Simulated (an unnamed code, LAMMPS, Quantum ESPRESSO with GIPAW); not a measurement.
# 29Si and 31P NMR of a model of phosphosilicate glass, part 2 of 2

LAMMPS, the unnamed code and Quantum ESPRESSO with GIPAW; PBE.

So far. Step 3 (Field gradients): Valence density in the bc plane at fractional x = 0.704, with atoms of Si and Ca and Na and O within 0.2 Å of it. It is the smooth field of the valence electrons, not physical close to the nuclei.

## Step 6: Sites, surroundings and shifts

To read the numbers as a spectroscopist would, each atom is sorted by its first and second neighbours.

Reference lines, from the same functional and files: 29Si: δ = (307.6 − σ) / 1.246, zero at TMS, fitted to 11 measured sites in Al2Si2O5(OH)4, Al2SiO5, BaSiO3, Li2Si2O5, LiAlSi2O6, Mg3Si4O10(OH)2, Na2Si2O5, SiO2 and SrLi2SiO4 and others, with a scatter of 1.4 ppm (standard error over the points kept); 31P: δ = (280.8 − σ) / 1.327, zero at 85 % H3PO4, fitted to 6 measured sites in AlPO4, BPO4, CaHPO4·2H2O, GaPO4, Li3PO4 and NH4H2PO4, with a scatter of 0.93 ppm (standard error over the points kept); 23Na: δ = (558.5 − σ) / 1.367, zero at aqueous Na+, fitted to 5 measured sites in Na2S, Na2Si2O5, NaCl, NaF and NaOH, with a scatter of 2.9 ppm (standard error over the points kept). Those crystals were relaxed in atoms and cell by the unnamed code on the PAW set used for this model (soft_1). The σ that goes into the lines is σ_iso plus the shape term of a spherical sample, 7.6 ppm here. No line is used for 43Ca: fewer than four measured compounds were at hand. The silicon line rests on four-coordinate oxides alone. Of the shifts, some of 31P (fitted from -29.55 to 10.8 ppm) and some of 23Na (fitted from 7.17 to 49.8 ppm) lie beyond the fitted range, where the error can exceed the scatter.

The shieldings hold no macroscopic shape term. Neighbours count within bond cut-offs, each next neighbour once, also across a shared edge; Qn counts bridges to any network cation, and angles are those at anions between two network cations; modifiers count anions within a fixed reach (Li 2.6, Na and Ca 3.0, Sr 3.2, Ba 3.4, K 3.45 Å to O), and bonds to H stay out of an anion's mean; (×n) marks like atoms. Qn is a tetrahedron with n bridging anions; a number in brackets is a coordination number. C_Q is for 23Na, 17O and 43Ca.

| atom | surroundings | further | mean bond (Å) | bridge angle (°) | σ_iso (ppm) | span (ppm) | δ_iso (ppm) | C_Q (MHz) | η_Q |
| --- | --- | --- | --- | --- | --- | --- | --- | --- | --- |
| P1 | Q1 | next 1 Si | 1.562 | 118 | 268.7 | 103.9 | 3.4 | - | - |
| P2 | Q3 | next 3 Si | 1.552 | 144 | 314.1 | 187.2 | -30.9 | - | - |
| Si3 | Q2 | next 2 Si | 1.651 | 146 | 413.4 | 107.6 | -91.0 | - | - |
| Si4 | Q3 | next 3 Si | 1.645 | 143 | 416.7 | 79.8 | -93.7 | - | - |
| Si5 | Q2 | next 2 Si | 1.646 | 148 | 409.1 | 106.5 | -87.6 | - | - |
| Si6 | Q2 | next 2 P | 1.662 | 124 | 402.4 | 201.2 | -82.2 | - | - |
| Si7 | Q3 | next 1 P, 2 Si | 1.642 | 153 | 433.1 | 138.4 | -106.9 | - | - |
| Si8 | Q2 | next 1 P, 1 Si | 1.656 | 145 | 414.2 | 166.1 | -91.7 | - | - |
| Ca9 | Ca[6] | - | 2.391 | - | 1045 | 51 | - | -3.14 | 0.44 |
| Ca10 | Ca[6] | - | 2.418 | - | 1076 | 49 | - | -1.93 | 0.97 |
| Ca11 | Ca[6] | - | 2.422 | - | 1067 | 124 | - | 3.49 | 0.25 |
| Na12 | Na[6] | - | 2.635 | - | 558.2 | 9.2 | -5.4 | 1.81 | 0.24 |
| Na13 | Na[5] | - | 2.469 | - | 533.1 | 41.1 | 13.0 | 4.10 | 0.83 |
| Na14 | Na[6] | - | 2.524 | - | 530.0 | 43.1 | 15.2 | -4.74 | 0.99 |
| Na15 | Na[5] | - | 2.516 | - | 536.0 | 57.8 | 10.9 | -4.55 | 0.39 |
| Na16 | Na[6] | - | 2.507 | - | 533.0 | 49.2 | 13.1 | -3.80 | 0.76 |
| Na17 | Na[6] | - | 2.418 | - | 539.6 | 27.8 | 8.2 | -2.39 | 0.52 |
| O18 | bridging Si-O-Si | near 1 Na | 1.650 | 155 | 190.4 | - | - | -6.16 | 0.03 |
| O19 | non-bridging Si-O | near 2 Ca | 1.605 | - | 99.2 | - | - | -3.21 | 0.41 |
| O20 | non-bridging Si-O | near 2 Ca, 2 Na | 1.608 | - | 148.3 | - | - | -3.65 | 0.20 |
| O21 | bridging P-O-Si | near 2 Na | 1.664 | 118 | 125.6 | - | - | -6.37 | 0.42 |
| O22 | non-bridging Si-O | near 1 Ca, 2 Na | 1.619 | - | 152.1 | - | - | -3.13 | 0.35 |
| O23 | non-bridging Si-O | near 1 Ca, 3 Na | 1.621 | - | 167.1 | - | - | -3.46 | 0.25 |
| O24 | non-bridging Si-O | near 3 Na | 1.582 | - | 198.8 | - | - | -3.32 | 0.49 |
| O25 | bridging Si-O-Si | near 1 Na | 1.654 | 163 | 204.9 | - | - | -6.67 | 0.14 |
| O26 | non-bridging Si-O | near 1 Ca, 2 Na | 1.593 | - | 159.2 | - | - | -3.46 | 0.52 |
| O27 | bridging P-O-Si | near 1 Na | 1.668 | 130 | 147.4 | - | - | -7.22 | 0.35 |
| O28 | non-bridging Si-O | near 1 Ca, 2 Na | 1.623 | - | 164.4 | - | - | -3.47 | 0.13 |
| O29 | bridging Si-O-Si | near 1 Na | 1.671 | 129 | 185.1 | - | - | -5.38 | 0.47 |
| O30 | bridging Si-O-Si | near 1 Na | 1.662 | 141 | 188.9 | - | - | -5.93 | 0.34 |
| O31 | non-bridging P-O | near 1 Ca, 1 Na | 1.527 | - | 96.7 | - | - | -4.68 | 0.34 |
| O32 | bridging P-O-Si | near 1 Na | 1.636 | 156 | 164.3 | - | - | -8.11 | 0.32 |
| O33 | bridging Si-O-Si | near 2 Na | 1.684 | 144 | 183.0 | - | - | -5.79 | 0.22 |
| O34 | non-bridging P-O | near 3 Ca | 1.554 | - | 116.7 | - | - | -5.50 | 0.30 |
| O35 | non-bridging Si-O | near 2 Ca, 1 Na | 1.618 | - | 152.5 | - | - | -3.11 | 0.06 |
| O36 | non-bridging P-O | near 1 Ca, 2 Na | 1.541 | - | 130.9 | - | - | -5.22 | 0.03 |
| O37 | bridging P-O-Si | - | 1.631 | 147 | 149.2 | - | - | -7.95 | 0.24 |
| O38 | non-bridging Si-O | near 2 Ca, 1 Na | 1.610 | - | 129.3 | - | - | -3.07 | 0.39 |
| O39 | non-bridging Si-O | near 1 Ca, 3 Na | 1.628 | - | 163.9 | - | - | -2.93 | 0.08 |
| O40 | non-bridging P-O | near 2 Na | 1.492 | - | 160.2 | - | - | -5.43 | 0.27 |

Gathered by surroundings (P_Q = |C_Q| (1 + η²/3)^½):

| nucleus | surroundings | atoms | scale | mean (ppm) | range (ppm) | mean P_Q (MHz) |
| --- | --- | --- | --- | --- | --- | --- |
| 29Si | Q2 | 4 | δ_iso | -88.1 | -91.7 to -82.2 | - |
| 29Si | Q3 | 2 | δ_iso | -100.3 | -106.9 to -93.7 | - |
| 31P | Q1 | 1 | δ_iso | 3.4 | - | - |
| 31P | Q3 | 1 | δ_iso | -30.9 | - | - |
| 23Na | Na[5] | 2 | δ_iso | 11.9 | 10.9 to 13.0 | 4.61 |
| 23Na | Na[6] | 4 | δ_iso | 7.8 | -5.4 to 15.2 | 3.48 |
| 17O | non-bridging P-O | 4 | σ_iso | 126.1 | 96.7 to 160.2 | 5.27 |
| 17O | bridging P-O-Si | 4 | σ_iso | 146.6 | 125.6 to 164.3 | 7.55 |
| 17O | non-bridging Si-O | 10 | σ_iso | 153.5 | 99.2 to 198.8 | 3.34 |
| 17O | bridging Si-O-Si | 5 | σ_iso | 190.5 | 183.0 to 204.9 | 6.06 |
| 43Ca | Ca[6] | 3 | σ_iso | 1063 | 1045 to 1076 | 2.99 |

Simulated spectrum: 29Si MAS at 25 kHz, 7.05 T (59.7 MHz), lines broadened by 6 ppm; rigid lattice, with dipolar and J couplings left out.

δ (ppm), intensity and a bar:
```
    -57.2       0.00 
    -59.3       0.00 
    -61.5       0.00 
    -63.6       0.01 
    -65.8       0.01 
    -67.9       0.01 
    -70.0       0.01 
    -72.2       0.01 
    -74.3       0.02 #
    -76.5       0.05 #
    -78.6       0.14 ####
    -80.7       0.31 #########
    -82.9       0.41 ############
    -85.0       0.44 #############
    -87.1       0.60 ##################
    -89.3       0.83 #########################
    -91.4       1.00 ##############################
    -91.6       1.00 ##############################
    -93.6       0.82 #########################
    -95.7       0.43 #############
    -97.8       0.16 #####
   -100.0       0.07 ##
   -102.1       0.09 ###
   -104.2       0.21 ######
   -106.4       0.34 ##########
   -106.9       0.34 ##########
   -108.5       0.28 ########
   -110.7       0.12 ####
   -112.8       0.04 #
   -114.9       0.02 
   -117.1       0.01 
   -119.2       0.01 
   -121.3       0.01 
   -123.5       0.00 
   -125.6       0.00 
   -127.8       0.00 
   -129.9       0.00 
   -131.9       0.00
```

Well-separated maxima, weaker and overlapping ones left out (ppm: height): -91.6: 1.00, -106.9: 0.34.

Simulated spectrum: 31P MAS at 20 kHz, 20 T (345.0 MHz), lines broadened by 2 ppm; rigid lattice, with dipolar and J couplings left out.

δ (ppm), intensity and a bar:
```
    102.3       0.00 
     94.3       0.00 
     86.8       0.00 
     79.3       0.00 
     71.7       0.00 
     64.2       0.00 
     56.2       0.00 
     48.7       0.00 
     41.1       0.00 
     33.6       0.00 
     27.1       0.19 ######
     26.1       0.09 ###
     18.6       0.00 
     10.5       0.00 
      3.5       1.00 ##############################
      3.0       0.93 ############################
     -4.5       0.00 
    -12.0       0.00 
    -19.6       0.00 
    -27.1       0.01 
    -30.6       0.73 ######################
    -35.1       0.01 
    -42.6       0.00 
    -50.2       0.00 
    -54.7       0.05 ##
    -57.7       0.00 
    -65.2       0.00 
    -72.8       0.00 
    -80.8       0.00 
    -88.3       0.10 ###
    -88.8       0.12 ###
    -95.8       0.00 
   -103.4       0.00 
   -110.9       0.00 
   -118.4       0.00 
   -126.4       0.00 
   -134.0       0.00 
   -141.5       0.00 
   -149.0       0.00 
   -156.5       0.00 
   -164.1       0.00
```

Well-separated maxima, weaker and overlapping ones left out (ppm: height): 27.1: 0.19, 3.5: 1.00, -30.6: 0.73, -54.7: 0.05, -88.8: 0.12. Spinning sidebands lie 58 ppm apart.

## Step 7: Beside measured glasses

The compositions differ from the model's, so these are comparisons of like units and no test of the model as a whole.

| nucleus | unit | quantity | model, mean | atoms | measured | in | source |
| --- | --- | --- | --- | --- | --- | --- | --- |
| 29Si | Q2 | δ_iso | -88.1 ppm | 4 | -83 ppm | CaO–SiO2−(P2O5) glasses | “Local structures of mesoporous bioactive glasses and their surface alterations in vitro: inferences from solid-state nuclear magnetic resonance” (2012; pmc:3270387), quoting earlier work |
| 29Si | Q3 | δ_iso | -100.3 ppm | 2 | -90 ppm | CaO–SiO2−(P2O5) glasses | “Local structures of mesoporous bioactive glasses and their surface alterations in vitro: inferences from solid-state nuclear magnetic resonance” (2012; pmc:3270387), quoting earlier work |

## Step 8: What came out

| Quantity | Value |
| --- | --- |
| non-bridging anions per network cation | 1.75 |
| 29Si in Q2 | 4 atoms, mean δ_iso -88.1 ppm |
| 29Si in Q3 | 2 atoms, mean δ_iso -100.3 ppm |
| 31P in Q1 | 1 atom, mean δ_iso 3.4 ppm |
| 31P in Q3 | 1 atom, mean δ_iso -30.9 ppm |
| 23Na, Na with 5 neighbours | 2 atoms, mean δ_iso 11.9 ppm, mean P_Q 4.61 MHz |
| 23Na, Na with 6 neighbours | 4 atoms, mean δ_iso 7.8 ppm, mean P_Q 3.48 MHz |
| 17O, non-bridging P-O | 4 atoms, mean σ_iso 126.1 ppm, mean P_Q 5.27 MHz |
| 17O, bridging P-O-Si | 4 atoms, mean σ_iso 146.6 ppm, mean P_Q 7.55 MHz |
| 17O, non-bridging Si-O | 10 atoms, mean σ_iso 153.5 ppm, mean P_Q 3.34 MHz |
| 17O, bridging Si-O-Si | 5 atoms, mean σ_iso 190.5 ppm, mean P_Q 6.06 MHz |
| 43Ca, Ca with 6 neighbours | 3 atoms, mean σ_iso 1063 ppm, mean P_Q 2.99 MHz |

In words: The 40 atoms fall into 11 classes of surroundings; 29Si covers δ_iso -106.9 to -82.2 ppm over Q2 and Q3. The mean 29Si shift falls with the number of bridging anions, by 12 ppm per bridge from Q2 to Q3, the order on which Qn assignments rest, though with so few atoms angles weigh in as well. The mean 31P shift falls with the number of bridging anions, by 17 ppm per bridge from Q1 to Q3, the order on which Qn assignments rest, though with so few atoms angles weigh in as well. The 23Na classes overlap, and bond length explains only part of their spread (correlation with the shift -0.67 over 6 atoms). Non-bridging oxygens have smaller couplings than bridging ones (mean P_Q 3.9 against 6.7 MHz), as their bonds to the modifiers are more ionic. The cell shrank by 1.9 % in volume. Of the shifts compared, 29Si in Q3 lies farthest from the measured value, by 10.3 ppm, and 29Si in Q2 nearest, by 5.1 ppm. A cell this small, quenched at 50 K/ps, samples local units but gives no reliable shares of them. Strain and the lack of motion tend to raise the couplings of tetrahedral and modifier sites above measured ones. In tests on four oxide crystals this set-up gave field gradients 4 to 9 % above those of a second PAW code at oxygen, and 6 % below at Al in corundum. Semilocal functionals place the empty d states of Ca too low, which deshields neighbouring O and F too much. The response used a single k-point, (¼, ¼, ¼). In tests on three oxide cells of about 25 atoms that left errors of 1 to 3.5 ppm on Si and Al, under 1 ppm on B, Li and H and 5 to 12 ppm on O (r.m.s., against a shifted 2×2×2 mesh); other nuclei were not tested. Spans missed by up to 10 ppm on Si and Al and by tens of ppm on O, so none are given for anions.

Wall times in the study that this comes from, which may hold more runs than are used here (Na6Ca3Si6P2O23, 40 atoms), on shared hosts:

| program | run | level | k-mesh | cutoff | hardware | wall time |
| --- | --- | --- | --- | --- | --- | --- |
| unnamed code | cell relaxation | PBE | 2×2×2 | 420 eV | 4 threads of Arm Neoverse V1 | 8.8 min |
| unnamed code | SCF and fields at the nuclei | PBE | 2×2×2 | 420 eV | 4 threads of Arm Neoverse V1 | 29 s |

Each time is that of one step. Some steps read the files of earlier runs, which need not all be listed here.

[Logs are printed without paths, hosts, clocks, repeated set-up lines and the standing remarks that a program may print on its own settings, such as how far it seeks lower states.]

[Hosts, paths, dates, database ids (printed as entryN), source tags and the programs' standing remarks are cut or masked in the printed files.]

[Where a shifted k mesh is named, it is that of the shielding runs; field gradients and relaxations by the unnamed code can have run on the unshifted mesh.]

[This study's Quantum ESPRESSO runs used a patched development version (8.0dev).]
